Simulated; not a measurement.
## Collinear magnetic orders of LaCo2P2

Does LaCo2P2 prefer parallel or opposed moments?

Program: an electronic-structure code. Level of theory: PBEsol; plane-wave spin-polarised DFT, collinear, default PAW files, self-consistent single point. Results are calculated unless marked as measured.

The experiments to compare with:

“Co-existence of short- and long-range magnetic order in LaCo2P2” (2021, arxiv:2107.02560) quotes from earlier work for LaCo2P2, tetragonal ThCr2Si2-type (polycrystalline, earlier study): moment (ordered moment per Co, perpendicular to [001]) 0.44 ± 0.03 μB [Literature value from an earlier neutron study; in-plane direction not resolved by powder …].

This is a report of a sequence of runs, with most program output left out.

### Step 1. Starting point

Symmetry: I4/mmm, No. 139, tetragonal system. The conventional cell has a = 3.800 Å, b = 3.800 Å, c = 11.014 Å, α = 90.00°, β = 90.00°, γ = 90.00°. Nearest to La lie 8 P at 3.15 Å and 8 Co at 3.35 Å. Nearest to Co lie 4 P at 2.20 Å and 4 Co at 2.69 Å and 4 La at 3.35 Å. Nearest to P lie 4 Co at 2.20 Å and 4 La at 3.15 Å. Farther neighbours are not listed.

### Step 2. Start 1: ferro ++

A self-consistent run from these starting moments shows which magnetic state they lead to.

All moments start parallel, the simplest order.

input.yaml reads:

```yaml
crystal:
  lattice:
    - [-1.9001893235, 1.9001893235, 5.5070500327]
    - [1.9001893235, -1.9001893235, 5.5070500327]
    - [1.9001893235, 1.9001893235, -5.5070500327]
  atoms:
    - { symbol: La, position: [0.0, 0.0, 0.0] }
    - { symbol: Co, position: [0.75, 0.25, 0.5], spin: 2.0 }
    - { symbol: Co, position: [0.25, 0.75, 0.5], spin: 2.0 }
    - { symbol: P, position: [0.35034909, 0.35034909, 0.0] }
    - { symbol: P, position: [0.64965091, 0.64965091, 0.0] }
magnetization:
  spin_polarized: true
kpoints:
  mp_grid: { grid: [12, 12, 12] }
hamiltonian:
  xc: pbesol
scf:
  occupations: { method: fermi_dirac, width: 0.15 }
  lower_state_search: "off"
checkpoint:
  write: ground.run
  compress: false
  write_wavefunctions: false
  write_every: 100000
```

The run is started by

```
$ dft run input.yaml --threads 4 --pin off --max-ram 8192MiB --backend cpu --events-out ev --progress --plain --runs-dir out
```

It took 21 s on 4 threads of Arm Neoverse V2, shared host; peak memory 0.87 GiB; 81 s of CPU time.

Site moment by atom:

| atom | site moment (μB) |
| --- | --- |
| La1 | 0.010 |
| Co2 | 0.323 |
| Co3 | 0.323 |
| P4 | 0.005 |
| P5 | 0.005 |

The run ends ferromagnetic, with moments up to 0.323 μB.

### Step 3. Order 2, typed as antiferro +−

Now an order with opposed moments, at the same cutoff and smearing.

Changes to input.yaml since step 2:

```diff
@@ -8,3 +8,3 @@
     - { symbol: Co, position: [0.75, 0.25, 0.5], spin: 2.0 }
-    - { symbol: Co, position: [0.25, 0.75, 0.5], spin: 2.0 }
+    - { symbol: Co, position: [0.25, 0.75, 0.5], spin: -2.0 }
     - { symbol: P, position: [0.35034909, 0.35034909, 0.0] }
@@ -25 +25,6 @@
   write_every: 100000
+output:
+  write_density: true
+  write_potential: true
+  elf: true
+  volumetric_format: npy
```

Run time: 63 s. Hardware: 4 threads; peak memory 0.95 GiB.

The site moment vanishes on all atoms.

The run ends non-magnetic by the rule used here (no moment over 0.15 μB; the largest is 0.000), 0.693 meV an atom above the first run in free energy.

Valence density in the ac plane of the conventional cell at fractional y = 0.000, with atoms of La and Co and P within 0.2 Å of it. It is the smooth field of the valence electrons, not physical close to the nuclei.

Ten steps, logarithmic in the rise over the least value, from '0' (0 e/Å³) to '9' (38 e/Å³), each cell a mean:
```
33321000001333
32210000000123
11000000000001
00000011100000
00001355421000
00013699852100
11113589742111
11221233221221
01111000011210
11110000000111
11000000000011
00000000000000
00000000000000
11100000000111
11110000001111
01211111111210
11212355422221
11113699852111
00012589741000
00001233210000
00000000000000
21100000000011
33210000001233
33321000002333
```
Columns run along a (3.8 Å), rows up along c (11.0 Å), edges of the conventional cell, whose origin can differ from the input's. Atoms in or near the plane, at fractional coordinates: La at (0.00, 0.00), Co at (0.50, 0.75), Co at (0.50, 0.25), P at (0.00, 0.35), P at (0.00, 0.65).

ELF in the ac plane of the conventional cell at fractional y = 0.000, with atoms of La and Co and P within 0.2 Å of it. It is the smooth field of the valence electrons, not physical close to the nuclei.

Ten even steps from '0' (0.02) to '9' (0.92), each cell a mean:
```
25885211127874
88752112113688
43211223211134
00112222221110
12211244321122
44322599841244
56642478632566
13774223235751
01686422357840
67886432357886
87753211224678
44321110112234
55432111112455
88865322235788
35786433357864
01686322247840
24763344324763
66532599842466
33212488631233
11111223211111
11112222221111
66421122211356
78873111125787
13886200137862
```
Columns run along a (3.8 Å), rows up along c (11.0 Å), edges of the conventional cell, whose origin can differ from the input's. Atoms in or near the plane, at fractional coordinates: La at (0.00, 0.00), Co at (0.50, 0.75), Co at (0.50, 0.25), P at (0.00, 0.35), P at (0.00, 0.65).

### Step 4. Order 3, typed as antiferro q=(1/2,1/2,1/2) +−−+

Wavevectors q are in fractions of the reciprocal vectors of the first cell as typed.

The cell is doubled to 10 atoms to hold this order.

input.yaml, the sections that differ from step 3:

```yaml
crystal:
  lattice:
    - [-3.800378647, 3.800378647, 11.0141000654]
    - [0.0, 0.0, 11.0141000654]
    - [0.0, 3.800378647, 0.0]
  atoms:
    - { symbol: La, position: [0.0, 0.0, 0.0] }
    - { symbol: La, position: [0.5, 0.0, 0.0] }
    - { symbol: Co, position: [0.0, 0.25, 0.5], spin: 2.0 }
    - { symbol: Co, position: [0.5, 0.25, 0.5], spin: -2.0 }
    - { symbol: Co, position: [0.5, 0.75, 0.5], spin: -2.0 }
    - { symbol: Co, position: [0.0, 0.75, 0.5], spin: 2.0 }
    - { symbol: P, position: [0.0, 0.35034909, 0.0] }
    - { symbol: P, position: [0.5, 0.35034909, 0.0] }
    - { symbol: P, position: [0.0, 0.64965091, 0.0] }
    - { symbol: P, position: [0.5, 0.64965091, 0.0] }
kpoints:
  mp_grid: { grid: [6, 12, 12] }
# magnetization, hamiltonian, scf, checkpoint: as in step 3
# output: removed
```

Wall time 33 s (4 threads); peak memory 1.7 GiB; 2.2 min of CPU time.

The site moment vanishes on all atoms.

The run ends non-magnetic by the rule used here (no moment over 0.15 μB; the largest is 0.000), 0.694 meV an atom above the first run in free energy.

### Step 5. Run 4 (antiferro q=(0,1/2,0) +−+−)

The density is converged from the given moments; the state reached depends on that start.

This order needs a doubled cell of 10 atoms.

This run holds the same structure in another cell (a 12.255 → 6.128 Å, b 11.014 → 12.255 Å, c 3.800 → 6.128 Å, α 90.0 → 143.9°, β 71.9 → 143.9°, γ 26.0 → 52.0°).

input.yaml, the sections that differ from step 4:

```yaml
crystal:
  lattice:
    - [-1.9001893235, 1.9001893235, 5.5070500327]
    - [3.800378647, -3.800378647, 11.0141000654]
    - [1.9001893235, 1.9001893235, -5.5070500327]
  atoms:
    - { symbol: La, position: [0.0, 0.0, 0.0] }
    - { symbol: La, position: [0.0, 0.5, 0.0] }
    - { symbol: Co, position: [0.75, 0.125, 0.5], spin: 2.0 }
    - { symbol: Co, position: [0.75, 0.625, 0.5], spin: -2.0 }
    - { symbol: Co, position: [0.25, 0.375, 0.5], spin: 2.0 }
    - { symbol: Co, position: [0.25, 0.875, 0.5], spin: -2.0 }
    - { symbol: P, position: [0.35034909, 0.175174545, 0.0] }
    - { symbol: P, position: [0.35034909, 0.675174545, 0.0] }
    - { symbol: P, position: [0.64965091, 0.324825455, 0.0] }
    - { symbol: P, position: [0.64965091, 0.824825455, 0.0] }
kpoints:
  mp_grid: { grid: [12, 6, 12] }
# magnetization, hamiltonian, scf, checkpoint: as in step 4
```

The job ended after 90 s (4 threads; peak memory 2.9 GiB).

The run ends non-magnetic by the rule used here (no moment over 0.15 μB; the largest is 0.000), 0.694 meV an atom above the first run in free energy.

### Step 6. Order 5, typed as antiferro q=(0,0,1/2) +−+−

This order needs a doubled cell of 10 atoms.

This run holds the same structure in another cell (b 12.255 → 6.128 Å, c 6.128 → 12.255 Å).

input.yaml, the sections that differ from step 5:

```yaml
crystal:
  lattice:
    - [-1.9001893235, 1.9001893235, 5.5070500327]
    - [1.9001893235, -1.9001893235, 5.5070500327]
    - [3.800378647, 3.800378647, -11.0141000654]
  atoms:
    - { symbol: La, position: [0.0, 0.0, 0.0] }
    - { symbol: La, position: [0.0, 0.0, 0.5] }
    - { symbol: Co, position: [0.75, 0.25, 0.25], spin: 2.0 }
    - { symbol: Co, position: [0.75, 0.25, 0.75], spin: -2.0 }
    - { symbol: Co, position: [0.25, 0.75, 0.25], spin: 2.0 }
    - { symbol: Co, position: [0.25, 0.75, 0.75], spin: -2.0 }
    - { symbol: P, position: [0.35034909, 0.35034909, 0.0] }
    - { symbol: P, position: [0.35034909, 0.35034909, 0.5] }
    - { symbol: P, position: [0.64965091, 0.64965091, 0.0] }
    - { symbol: P, position: [0.64965091, 0.64965091, 0.5] }
kpoints:
  mp_grid: { grid: [12, 12, 6] }
# magnetization, hamiltonian, scf, checkpoint: as in step 5
```

Elapsed: 65 s, on 4 threads; peak memory 2.1 GiB.

The run ends non-magnetic by the rule used here (no moment over 0.15 μB; the largest is 0.000), 0.696 meV an atom above the first run in free energy.

### Step 7. Energies of the orders

Lowest of the starts tried; no proof of the ground state; «order kept» is no where a typed moment turned over or fell under 0.15 μB. Ranking, by row:

```csv
typed order,final state,order kept,energy over the lowest (meV an atom),energy (meV a magnetic atom),largest moment (μB),net moment (μB a cell),atoms
ferro ++,ferromagnetic,yes,0,0,0.323,0.684,5
antiferro +-,non-magnetic,no,0.693,1.733,0,0,5
"antiferro q=(1/2,1/2,1/2) +--+",non-magnetic,no,0.694,1.734,0,0,10
"antiferro q=(0,1/2,0) +-+-",non-magnetic,no,0.694,1.736,0,0,10
"antiferro q=(0,0,1/2) +-+-",non-magnetic,no,0.696,1.74,0,0,10
```

### Step 8. Results

* lowest state found: ferromagnetic (typed ferro ++)
* largest site moment in that state: 0.323 μB
* net moment a cell in that state: 0.68 μB
* next state: non-magnetic, 1.73 meV a magnetic atom higher

**Reading.** Of the runs that finished, the ferromagnetic state from the start «ferro ++» lies lowest, with moments up to 0.323 μB, 1.7 meV a magnetic atom below the next, a non-magnetic state. That difference is the free energy gained by forming the moments at this smearing; at zero width it is larger. 4 of 5 starts lost or turned typed moments, so their energies belong to the state reached, not the one typed. These are free energies at a smearing of 0.15 eV.

To bear in mind: Only free energies at a smearing of 0.15 eV are compared; with states at the Fermi level the differences shift at zero width. Only the starts of this study were tried, which is no proof of the ground state: further patterns and wavevectors are not in the ranking. Computed site moments are spin alone, inside a sphere; measured ones hold the orbital part as well. The cell is a computed entry of a database, at its computed volume; whether it is the phase that this substance takes at low temperature was not checked, so the results belong to this structure alone. The program's own search for lower states was off in the run that this rests on.

Calculation against experiment:

```
        quantity  measured          PBEsol
moment (Co) (μB)      0.44  0.32 (-26.5 %)
```

Measured values from arxiv:2107.02560 (2021).

How well it matches: The moment is off by -26.5 %. No cell relaxation is part of this session.

[Logs and program files are shortened in this print: banners, set-up blocks, solver, clock and traceback lines can be left out without a mark of their own.]

[Logs are printed without paths, hosts, clocks, repeated set-up lines and the standing remarks that a program may print on its own settings, such as how far it seeks lower states.]

[Hosts, paths, dates, database ids (printed as entryN), source tags and the programs' standing remarks are cut or masked in the printed files.]

[Where a cell is said to come from a database of computed structures, the database is the Materials Project.]
